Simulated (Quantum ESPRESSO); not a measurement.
```
! title: GaN (P6_3mc): zone-centre phonons
! method: DFT LDA, scalar-relativistic, plane waves, GBRV ultrasoft pseudopotentials
! program: Quantum ESPRESSO 7.5
! settings of one run: cutoff 50 Ry, 9×9×6 k-mesh, fixed occupations, response threshold 1.00e-18, field response on, q point (0, 0, 0)
! notes: The database entry behind the starting cell differs from later determinations by our own check (about 0.3 % short, ideal inner coordinate). These are harmonic frequencies at zero temperature: anharmonic shifts and linewidths and thermal expansion are left out.
! volume per atom: 11.1 Å³
! gap on the k-mesh: 2.11 eV
! highest optical zone-centre mode (no LO-TO term): 698.0 cm⁻¹
! lowest optical zone-centre mode: 138.8 cm⁻¹
! highest mode moved by the LO-TO term: 734.7 cm⁻¹
! mean high-frequency dielectric constant: 5.70
! largest Born charge in size (third of the trace): 2.64 e
! mean static dielectric constant: 10.1
! imaginary optical modes at the zone centre (no q mesh in this session): none
CELL_PARAMETERS angstrom
3.15543 0.00000 0.00000
-1.57771 2.73268 0.00000
0.00000 0.00000 5.14524
ATOMIC_POSITIONS crystal
Ga 0.33333 0.66667 0.99933
Ga 0.66667 0.33333 0.49933
N 0.33333 0.66667 0.37567
N 0.66667 0.33333 0.87567
```

Measured cost of this study's runs, whether or not they are used above (LDA, GaN, 4 atoms, cutoff 50 Ry), on shared hosts:

| program | run | k-mesh | hardware | runs | wall time |
| --- | --- | --- | --- | --- | --- |
| Quantum ESPRESSO's pw.x | SCF | 6×6×4 | 4 MPI ranks of Arm Neoverse V1 | 1 | 7.4 s |
| Quantum ESPRESSO's pw.x | SCF | 9×9×6 | 4 MPI ranks of Arm Neoverse V1 | 1 | 18 s |
| Quantum ESPRESSO's ph.x | phonons by linear response | 9×9×6 | 4 MPI ranks of Arm Neoverse V1 | 1 | 15 min |
| Quantum ESPRESSO's dynmat.x | zone-centre modes, IR and Raman | 9×9×6 | 1 thread of Arm Neoverse V1 | 4 | 0.45 s each |

Each time is that of one step. Some steps read the files of earlier runs, which need not all be listed here.

[Host names and launcher messages were left out of these logs when they were recorded.]

[Logs are printed without paths, hosts, clocks, repeated set-up lines and the standing remarks that a program may print on its own settings, such as how far it seeks lower states.]

[Hosts, paths, dates, database ids (printed as entryN), source tags and the programs' standing remarks are cut or masked in the printed files.]
